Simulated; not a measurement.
# The antisite Ca_C in CaZnC2O6 (R-3) at charge 0, part 2 of 2

How does the lattice of CaZnC2O6 (R-3) respond to Ca_C at charge 0, and which states lie at the filling edge? The model is a cell of 80 host atoms with 1 C taken out and 1 Ca put in.

Plane-wave PAW DFT, PBEsol; relaxation and single points of a defect supercell.

So far: The structure; Relaxing the atoms, PBEsol.

## 2. Relaxing the atoms, PBEsol (continued)

Level of this step: plane-wave PAW DFT, PBEsol; relaxation of all atoms of a defect supercell.

Relaxation path:

```
step  energy less that of the first step (eV)  largest force component (eV/Å)
   1                                   0.0000                         43.0559
   2                                 -17.0818                         23.4423
   3                                 -26.3429                         10.8916
   4                                 -30.3625                          3.6781
   5                                 -31.5369                          0.9033
   6                                 -31.8753                          0.8341
   7                                 -32.1354                          0.6475
   8                                 -32.3829                          0.5145
   9                                 -32.5753                          0.8453
  10                                 -32.7739                          0.2436
  11                                 -32.7858                          0.3574
  12                                 -32.8734                          0.3822
  13                                 -32.9221                          0.3060
  14                                 -32.9645                          0.3856
  15                                 -33.0483                          0.4913
  16                                 -32.9100                          0.8912
  17                                 -33.0832                          0.0737
  18                                 -33.0903                          0.0464
  19                                 -33.0928                          0.0134
```

Relaxation step 16 was tried and not accepted.

The atoms that moved most (Å, from the sites as typed, ahead of the random displacement, the mean shift of all atoms taken out):

```
atom      dx      dy      dz  length
Ca13  -0.003   0.008   1.149   1.149
 O35  -0.541  -0.113  -0.317   0.637
 O57   0.174   0.521  -0.310   0.631
  O6   0.365  -0.401  -0.312   0.626
Ca61  -0.004  -0.005   0.329   0.330
Ca41  -0.305   0.102   0.038   0.323
Ca71   0.068  -0.313   0.039   0.323
Ca21   0.237   0.214   0.038   0.322
```

The largest force component ends at 0.0134 eV/Å, within the tolerance of 0.02 eV/Å. The energy fell by 33.09 eV, counted from the randomly displaced start.

Neighbours of Ca13 at the end:

```
atom  distance (Å)
  O6         2.171
 O35         2.173
 O57         2.173
 O58         2.306
 O39         2.307
 O10         2.307
Zn32         2.959
Zn52         2.962
 Zn2         2.965
```

## 3. Levels and charges at this geometry

The relaxed structure is kept and the sampling changed to a 2×2×2 shifted mesh. This run also reports how far each state near the gap is spread, and the spin density at the nuclei.

The sampling is now a 2×2×2 shifted mesh.

Contents of q0_M2.point/input.yaml:

```yaml
crystal:
  checkpoint: "../q0_M2.relax.run"
  host: checkpoint
basis:
  ecutwfc: 420
  xc_grid: 2
hamiltonian:
  xc: pbesol
kpoints:
  mp_grid: { grid: [2, 2, 2], shift: [0.5, 0.5, 0.5] }
magnetization:
  spin_polarized: true
  initial_magnetization: 2
  spin_locking: { lock_magnetization: hard }
scf:
  occupations: { method: fermi_dirac, width: 0.01 }
  max_iter: 60
output:
  forces: true
  eigenvalues: true
  charged_corrections:
    epsilon: [3.38, 3.38, 2.61]
    static_epsilon: [10.54, 10.54, 8.61]
    defect_position: [0.378862, 0.378862, 0.878862]
  eigenstates: { localisation: true }
  populations: true
  efg: {}
  band_densities: [{ bands: [v1, v1] }, { bands: [c1, c1] }]
  write_density: true
  write_potential: true
  volumetric_format: npy
  elf: true
checkpoint:
  read: "../q0_M2.relax.run"
  write: "../q0_M2.point.run"
  compress: false
  write_wavefunctions: false
  write_every: 100000
```

Launch:

```sh
$ dft run input.yaml --threads 4 --pin off --max-ram 7536MiB --backend cpu --events-out ev --progress --plain --runs-dir out
```

Numbers of over 12 decimals in the logs are rounded to 6 here.

What it wrote:

```text
[...]
crystal.checkpoint: the structure is that of <dir>, a `relax` run, at its step 19: its result, under pbesol at a charge of 0 e; 80 atoms read, 0 with a starting moment; crystal.structure_sha256 for this input is
[...]
Crystal: 80 atoms, lattice volume = 851.613 Å³
Basis set: ecut = 420 eV, 16631 PW (Γ), exchange–correlation on 162×162×162 points (8 copies of the dense FFT grid, shifted against one another)
Bands: 348, of which v1, the nominal top of the filled ones, is band 267 counted from 1 (266 counted from 0)
Symmetry: 1 space group operations
[...]
k-points: 4 of 8 (time reversal used)
[...]
Stability of the state it starts from, as read at its close in the collinear treatment: not read negative (Ritz values of 1 − χ₀K, real part plus size of imaginary part, from 0.94 to 0.97, by its mixing steps under no symmetry); [...]
Starting moments: Σ|m| = 2 μB on 80 of 80 sites; this step starts from the density that it was given
[...]
iter 1 solved again at ethr=7.84e-6 eV; its pass at ethr=3.10e-3 eV (dr2=4.19e-2 eV) is discarded
[...]
SCF iter  11: F=-73039.269591 eV  HF=-73039.269591 eV  |F-HF|=2.63e-9  |Δ(HF+E_count)|=   4.39e-9  Δρ=7.23e-7 (↑4.85e-7 ↓7.23e-7)  dr2=1.20e-8  dr2_m=7.65e-10  M=2.000 μB ∫|m|=2.172 μB  ethr=1.87e-11  ⟨swp⟩=12.5  Hψ=19186  notcnv=0
SCF 1 converged in 11 iterations: F = -73039.269591 eV  dr2 = 1.20e-8
[...]
SCF converged after 11 iterations
[...]
Magnetization: 2.0000 μB (268.0000 up, 266.0000 down)
Absolute magnetization: 2.1802 μB (∫|ρ↑−ρ↓|, with the PAW one-centre terms)
[...]
Per-site moments (μB) at R_I (Å): [(3.703302093219937e-5, 0.965413), (0.040698, 0.814909), (1.2285098792192927e-6, 0.530157), [... 77 left out ...]
Free energy (F): -73039.269591 eV
[...]
Internal energy: -73039.269591 eV  (E = F + TS)
E sigma→0 (E₀):  -73039.269591 eV
Fermi energy:    6.141068 (↑ 7.908134, ↓ 6.139899) eV
[...]
--- Forces (eV/Å), atoms counted from 1 ---
  atom   1  Ca    -0.00527631    -0.00847065     0.00523056
  atom   2  Zn    -0.04340636     0.08109822     0.00040262
  [... 3 atoms left out ...]
  atom   6  O      0.01763979    -0.11736149     0.01396413
  [... 3 atoms left out ...]
  atom  10  O      0.00590862    -0.01467661     0.00700537
  [... 2 atoms left out ...]
  atom  13  Ca     0.00234424     0.00175354    -0.11517598
  [... 7 atoms left out ...]
  atom  21  Ca     0.08043086     0.02722693     0.02984896
  [... 13 atoms left out ...]
  atom  35  O     -0.09818436     0.03715338     0.02760662
  [... 3 atoms left out ...]
  atom  39  O     -0.01542868    -0.00049511     0.00927550
  [... 1 atom left out ...]
  atom  41  Ca    -0.06553515     0.05818537     0.02493945
  [... 15 atoms left out ...]
  atom  57  O      0.07656618     0.06949020     0.01934599
  atom  58  O      0.00482474     0.01475605     0.00760031
  [... 12 atoms left out ...]
  atom  71  Ca    -0.02036829    -0.08506562     0.02257713
  [... 9 atoms left out ...]
  max |Σ_I F_I| component: 4.67e-5 eV/Å
--- PAW observables at the nuclei: V_zz in 10²¹ V/m², potentials from the cell's mean, atoms counted from 1 ---
  [... 10 lines on atoms farther from the defect left out ...]
  atom   6  O  V_zz =   +12.390763   η = 0.0799   by run symmetry: allowed
            electrostatic potential = -622.023245 V   contact ρ = 2145.747585 e/Å³   contact ρ_s (e/Å³): all electrons +0.169744, valence +0.942771
  [... 6 lines on atoms farther from the defect left out ...]
  atom  10  O  V_zz =   +11.441819   η = 0.9257   by run symmetry: allowed
[...]
atom  13  Ca V_zz =    -3.179131   η = 0.0333   by run symmetry: allowed
[...]
atom  21  Ca V_zz =    -1.030658   η = 0.4935   by run symmetry: allowed
[...]
atom  35  O  V_zz =   +12.551152   η = 0.0993   by run symmetry: allowed
[...]
atom  39  O  V_zz =   +11.424935   η = 0.9270   by run symmetry: allowed
[...]
atom  41  Ca V_zz =    -1.022441   η = 0.4814   by run symmetry: allowed
[...]
atom  57  O  V_zz =   +12.602209   η = 0.0963   by run symmetry: allowed
[...]
atom  58  O  V_zz =   +11.425868   η = 0.9289   by run symmetry: allowed
[...]
atom  71  Ca V_zz =    -0.982280   η = 0.5288   by run symmetry: allowed
[...]
--- Band table (eV; the first three rows and the last of 8) ---
[...]
[... further k-points left out ...]
--- Löwdin populations: 80 sites ---
  site symbol       q [e]    m [muB]
     0     Ca      8.2968    -0.0000
     1     Zn     10.4937     0.0293
  [... 3 atoms left out ...]
     5      O      7.0052     0.5162
  [... 3 atoms left out ...]
     9      O      6.6749     0.0040
  [... 2 atoms left out ...]
    12     Ca      8.3134    -0.0050
  [... 7 atoms left out ...]
    20     Ca      8.3024    -0.0023
  [... 13 atoms left out ...]
    34      O      7.0052     0.5157
  [... 3 atoms left out ...]
    38      O      6.6746     0.0040
  [... 1 atom left out ...]
    40     Ca      8.3023    -0.0024
  [... 15 atoms left out ...]
    56      O      7.0050     0.5165
    57      O      6.6745     0.0040
  [... 12 atoms left out ...]
    70     Ca      8.3023    -0.0023
  [... 9 atoms left out ...]
  spilling = 0.010789 (of n_electrons = 534.000000)
--- Band densities, each state counted as filled ---
  window                                       electrons  max residual (eV)  cut levels
  bands: [v1, v1]                    1.000000 + 1.000000             1.1e-4           0
  bands: [c1, c1]                    1.000000 + 1.000000             9.8e-5           0
```

It took 4.9 min on 4 threads of Arm Neoverse V1, shared host; peak memory 5.8 GiB.

Under PBEsol at a 2×2×2 shifted mesh the largest force component on this structure is 0.14 eV/Å, so it isn't at rest in these settings.

From eigenstates.tsv, first k-point; energies on the run's zero. The participation number counts the atoms that a state is spread over, of 80; bands count from 0.

```
spin  band  energy (eV)  occupation  participation  largest share on  share
down   260        5.590        1.00           24.5                O6   0.10
down   261        5.599        1.00           24.3               O35   0.10
down   262        5.743        1.00           23.0               O19   0.08
down   263        5.747        1.00           24.4               O20   0.08
down   264        5.793        1.00            6.7               O35   0.22
down   265        5.975        1.00           10.5               O48   0.17
down   266        6.312        0.00            4.6               O57   0.38
down   267        6.320        0.00            4.6                O6   0.39
down   268        9.877        0.00           40.9              Zn62   0.05
down   269       10.202        0.00           45.1              Zn42   0.04
down   270       10.646        0.00           47.9               C74   0.04
  up   262        5.524        1.00           21.1               O27   0.09
  up   263        5.556        1.00           19.8                O6   0.11
  up   264        5.560        1.00           20.0               O35   0.11
  up   265        5.739        1.00           17.7               O19   0.11
  up   266        5.740        1.00           18.1               O20   0.12
  up   267        5.962        1.00            9.4               O48   0.18
  up   268        9.855        0.00           39.3              Zn62   0.05
  up   269       10.193        0.00           43.4              Zn42   0.05
  up   270       10.642        0.00           47.6               C43   0.04
  up   271       10.764        0.00           12.0               C14   0.24
  up   272       10.805        0.00           25.8               C44   0.10
```

Under PBEsol at the first k-point of a 2×2×2 shifted mesh, the highest filled state is spin down, spread over 10 of 80 atoms, and the lowest empty one, 0.34 eV above it, is spin down, spread over 5 of 80 atoms.

Löwdin populations of the atoms near the centre, and their excess over far atoms of the same element, which can also hold differences between inequivalent host sites (the log counts sites from 0):

```
atom  distance from the centre (Å)  electrons  excess
Ca13                          1.15      8.313   0.016
  O6                          1.62      7.005   0.356
 O35                          1.62      7.005   0.356
 O57                          1.63      7.005   0.356
Ca71                          2.84      8.302   0.005
Ca21                          2.84      8.302   0.005
Ca41                          2.85      8.302   0.005
 O10                          3.12      6.675   0.026
```

The largest moments in the atoms' spheres: O6 0.44, O57 0.44, O35 0.44, Zn52 0.04, Zn32 0.04, Zn2 0.04 μB.

Isotropic hyperfine couplings from the contact spin densities (Fermi contact term with core polarisation, no dipolar part), the largest:

```
atom  isotope  distance from the centre (Å)  contact spin density (e/Å³)  A (MHz)
  O6      17O                          1.62                        0.170     -7.6
 O35      17O                          1.62                        0.167     -7.5
 O57      17O                          1.63                        0.167     -7.5
Ca13     43Ca                          1.15                       -0.313      7.0
Zn32     67Zn                          3.14                       -0.280     -5.8
 O36      17O                          4.26                        0.129     -5.8
 O55      17O                          4.27                        0.128     -5.7
Zn52     67Zn                          3.15                       -0.275     -5.7
  O7      17O                          4.27                        0.124     -5.6
 Zn2     67Zn                          3.14                       -0.265     -5.5
```

Spin density in the ac plane at fractional y = 0.379, through the centre, with atoms of C and Ca and O within 0.45 Å of it.

Values in units of 1e-2 e/Å³, 13 rows by 16 columns, each cell a mean:
```
 0.0  0.0  0.0  1.3  4.5  1.2  0.1  0.3  0.0  0.0  0.0  0.0  0.0  0.0  0.0  0.0
 0.0  0.0  0.0  0.0  0.0 -0.2 -0.2  0.1  0.0  0.0  0.0  0.0  0.0  0.0  0.0  0.0
 0.0  0.0  0.0  0.0  0.0 -0.1 -0.1  1.0  0.3 -0.1  0.0  0.0  0.0  0.0  0.0  0.0
 0.0  0.0  0.0  0.0  0.0  0.0 -0.1  0.2  0.4 -0.1 -0.1  0.0  0.0  0.0  0.0  0.0
 0.0  0.0  0.0  0.0  0.0  0.0  0.0 -0.1 -0.1 -0.1 -0.1  0.0  0.0  0.0  0.0  0.0
 0.0  0.0  0.0  0.0  0.0  0.0  0.0  0.0  0.0  0.0  0.0  1.3  0.9  0.0  0.0  0.0
 0.0  0.0  0.0  0.0  0.0  0.0  0.0  0.0  0.0  0.0  0.0  0.6  3.6  0.3  0.0  0.0
 0.0  0.0  0.0  0.0  0.0  0.0  0.0  0.0  0.0  0.0  0.0  0.0  0.1  0.0 -0.1  0.0
 0.0  0.0  0.0  0.0  0.0  0.0  0.0  0.0  0.0  0.0  0.0  0.0  0.0 -0.1 -0.2 -0.1
 0.0  0.0  0.0  0.1  0.0  0.0  0.0  0.0  0.0  0.0  0.0  0.0  0.0  0.0  0.0  0.0
 0.0  0.0  0.0  0.0  0.0  0.0  0.0  0.0  0.0  0.0  0.0  0.0  0.0  0.0  0.0  0.0
 0.0  0.2  0.8  0.1 -0.2  0.0  0.0  0.0  0.0  0.0  0.0  0.0  0.0  0.0  0.0  0.0
 0.0  0.0  0.3  3.2  2.2  0.0  0.0  0.0  0.0  0.0  0.0  0.0  0.0  0.0  0.0  0.0
```
Columns run along a (12.0 Å), rows up along c (12.0 Å). Atoms in or near the plane, at fractional coordinates: C at (0.38, 0.38), Ca at (0.42, 0.91), O at (0.25, 0.51), C at (0.88, 0.37), O at (0.76, 0.02), C at (0.88, 0.88), O at (0.75, 0.50).

ELF of down spins in the ac plane at fractional y = 0.379, through the centre, with atoms of C and Ca and O within 0.45 Å of it. It is the smooth field of the valence electrons, not physical close to the nuclei.

Ten even steps from '0' (0.01) to '9' (0.85), each cell a mean:
```
0013411576228998300000026878852000
0000100023215999940000001468865300
0011100000110489982011100025512541
0025542000000024673014431001453453
1014787510000111111013665200134443
1001468851000012443101356520001111
0000124552000000256520112320000000
0000001121000000013310000100000000
0000121100000102542000111100012100
1100477631001221487401477520013420
1220389996200232157740599985102552
1111059867730013213551279668610143
0000015977874100000010027867862001
0000000368986530000000001579985300
0013320013551254100122100025632441
1025775200144245310024542001452354
1003688841013444321013566300035443
1000268984000111111001245520001221
0000013564100000000000111220000000
0000001122000000000000011110000000
0000222110000221000001332100012210
0100477631000244112102788620013531
1342169983011024411211699885101452
1256227996237741221010289668510133
```
Columns run along a (12.0 Å), rows up along c (12.0 Å). Atoms in or near the plane, at fractional coordinates: C at (0.38, 0.38), Ca at (0.42, 0.91), O at (0.25, 0.51), C at (0.88, 0.37), O at (0.76, 0.02), C at (0.88, 0.88), O at (0.75, 0.50).

ELF in the ac plane at fractional y = 0.379, through the centre, with atoms of C and Ca and O within 0.45 Å of it. It is the smooth field of the valence electrons, not physical close to the nuclei.

Values, 13 rows by 16 columns, each cell a mean:
```
0.04 0.17 0.16 0.28 0.46 0.33 0.83 0.67 0.13 0.03 0.03 0.37 0.65 0.70 0.27 0.06
0.05 0.22 0.18 0.04 0.06 0.07 0.37 0.74 0.46 0.11 0.19 0.06 0.18 0.40 0.29 0.29
0.09 0.26 0.63 0.48 0.07 0.04 0.07 0.21 0.20 0.10 0.43 0.47 0.10 0.16 0.34 0.29
0.06 0.06 0.24 0.47 0.23 0.02 0.03 0.17 0.47 0.23 0.12 0.26 0.18 0.02 0.04 0.06
0.03 0.04 0.18 0.14 0.09 0.05 0.08 0.24 0.26 0.10 0.11 0.15 0.07 0.06 0.16 0.05
0.15 0.11 0.63 0.72 0.37 0.06 0.23 0.23 0.61 0.35 0.37 0.75 0.54 0.13 0.30 0.28
0.09 0.08 0.27 0.72 0.65 0.44 0.09 0.15 0.12 0.25 0.13 0.67 0.58 0.57 0.11 0.21
0.03 0.12 0.09 0.22 0.56 0.58 0.36 0.14 0.02 0.07 0.06 0.12 0.49 0.66 0.38 0.14
0.08 0.34 0.63 0.37 0.08 0.32 0.35 0.39 0.09 0.18 0.44 0.28 0.06 0.32 0.31 0.41
0.08 0.09 0.44 0.72 0.34 0.04 0.15 0.17 0.15 0.08 0.22 0.41 0.19 0.03 0.17 0.19
0.03 0.04 0.10 0.22 0.23 0.04 0.07 0.03 0.04 0.04 0.08 0.12 0.11 0.04 0.07 0.03
0.09 0.10 0.45 0.40 0.11 0.04 0.26 0.23 0.11 0.08 0.45 0.54 0.23 0.06 0.32 0.18
0.20 0.42 0.35 0.79 0.43 0.27 0.35 0.29 0.16 0.14 0.32 0.76 0.64 0.30 0.14 0.34
```
Columns run along a (12.0 Å), rows up along c (12.0 Å). Atoms in or near the plane, at fractional coordinates: C at (0.38, 0.38), Ca at (0.42, 0.91), O at (0.25, 0.51), C at (0.88, 0.37), O at (0.76, 0.02), C at (0.88, 0.88), O at (0.75, 0.50).

## 4. Results

```yaml
charge: 0
total_moment: 2.00 μB, locked in the input
energy_gained_in_the_first_finished_relaxation_of_this_state_as_set_up: 33.09 eV, from the randomly displaced start
largest_displacement_from_the_ideal_sites: 1.15 Å
neighbours_of_ca13: O 2.17, O 2.17, O 2.17, O 2.31, O 2.31, O 2.31 Å
move_of_ca13_off_its_site: 1.15 Å
highest_filled_state_at_the_first_k_point: spin down, spread over 10 of 80 atoms
lowest_empty_state_at_the_first_k_point: 0.34 eV above it, spin down, spread over 5 of 80 atoms
largest_moment_in_an_atom_s_sphere: 0.44 μB on O6; 2 others come within a tenth of that
largest_contact_hyperfine_coupling: -7.6 MHz (17O, O6)
```

At charge 0 the cell relaxes by 33.09 eV from its start (a figure that depends in part on that start) in its first finished relaxation; after the last one (PBEsol) atoms stand up to 1.15 Å from the ideal sites; at the first k-point the highest filled state is spread over 10 of 80 atoms and the lowest empty one lies 0.34 eV above it. The energy fell by 33.093 eV from the randomly displaced start; against the sites as typed, Ca13 ends farthest off, by 1.15 Å, once the mean shift is taken out. Ca13 ends 1.15 Å from where it was put, so the defect's name tells the start alone. What this leaves open: PBEsol makes the gap too small and tends to spread out bound carriers; force components of up to 0.14 eV/Å remain in a run at the final settings.

[Logs are printed without paths, hosts, clocks, repeated set-up lines and the standing remarks that a program may print on its own settings, such as how far it seeks lower states.]

[Hosts, paths, dates, database ids (printed as entryN), source tags and the programs' standing remarks are cut or masked in the printed files.]

[A defect's name tells the site on which it was built; relaxed atoms can leave that site.]

[For some hosts the program warned that the k-mesh of the response run may be too coarse for force constants and the static dielectric constant; such warnings are not shown here.]
